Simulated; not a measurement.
## TiS2 (P-3m1): mode 8 A1g against volume, fitted and tested on a withheld row

The database entry behind the starting cell is an old determination (1949), so it need not match the best structure at ambient conditions.

System: TiS2 (P-3m1), 2 S and 1 Ti in the cell. From the study “TiS2 (P-3m1): zone-centre modes under pressure”.

Method: DFT PBEsol+D3(BJ), scalar-relativistic, plane waves, PAW; PAW set soft_1. Settings shared by all rows: cutoff 420 eV, 15×15×8 k-mesh. These are harmonic frequencies at zero temperature: anharmonic shifts, linewidths and thermal expansion are left out. The PAW files were made for PBE; the program adapts parts of them to the functional of the run, but their partial waves stay those of PBE, an approximation that was not tested in this session. Only the zone centre was solved, so an instability at another wavevector cannot show here.

Each mode is tracked from rest by its pattern, and modes that stay within 0.3 cm⁻¹ of each other stand once; shape and atoms are relaxed in each cell where symmetry leaves them free; all runs use 15×15×8 k points and Methfessel-Paxton smearing of 0.2 eV.

Computed values, one withheld:

```
volume (Å³/atom)  mode 8 A1g (cm⁻¹)
          15.096             389.16
          15.431             381.09
          15.767             373.33
          16.102             366.01
          16.438                  ?
          16.606             356.04
          16.773             353.03
          17.109             347.47
          17.444             342.50
           17.78             338.02
```

Choose a law, fit it, and give the withheld mode 8 A1g (volume = 16.438 Å³/atom).

**Law.** A mode obeys ln ω = const − γ ln V where its Grüneisen parameter γ is constant; over this range γ drifts, so a cubic in u = ln(V/16.606) is fitted. In symbols, ln ω = c0 + c1 u + c2 u² + c3 u³, with mode 8 A1g in cm⁻¹.

**Fit.** Least squares on 9 rows gives c0 = 5.87517, c1 = -0.86233, c2 = 1.1749 and c3 = 4.62046.

```
volume (Å³/atom)    ln ω  computed      fit  computed − fit
          15.096  5.9640    389.16  389.185          -0.025
          15.431  5.9430    381.09  381.059           0.031
          15.767  5.9225    373.33  373.303           0.027
          16.102  5.9027    366.01  366.035          -0.025
          16.606  5.8750    356.04  356.085          -0.045
          16.773  5.8666    353.03  353.069          -0.039
          17.109  5.8507    347.47  347.445           0.025
          17.444  5.8363    342.50  342.446           0.054
           17.78  5.8231    338.02  338.059          -0.039
```

At u = 0 the slope gives γ = −c1 = 0.862, and γ changes by −2 c2 = -2.35 per unit of ln V.

**Prediction.** At volume = 16.438 Å³/atom, the fit gives ln ω = 5.8841, so the law predicts 359.263 cm⁻¹. The computed value is 359.21 cm⁻¹, 0.053 below the prediction (under 0.1 % of it). The row lies between fitted rows, so this is an interpolation.

Wall times in the study that this comes from, which may hold more runs than are used here (PBEsol+D3(BJ), TiS2, 3 atoms, k-mesh 15×15×8, cutoff 420 eV), all on 4 threads of Arm Neoverse V1, shared host:

| run | runs | wall time |
| --- | --- | --- |
| cell relaxation | 12 | 5.6 to 16 s each |
| DFPT phonons | 10 | 39 to 46 s each |

[Logs are printed without paths, hosts, clocks, repeated set-up lines and the standing remarks that a program may print on its own settings, such as how far it seeks lower states.]

[Hosts, paths, dates, database ids (printed as entryN), source tags and the programs' standing remarks are cut or masked in the printed files.]
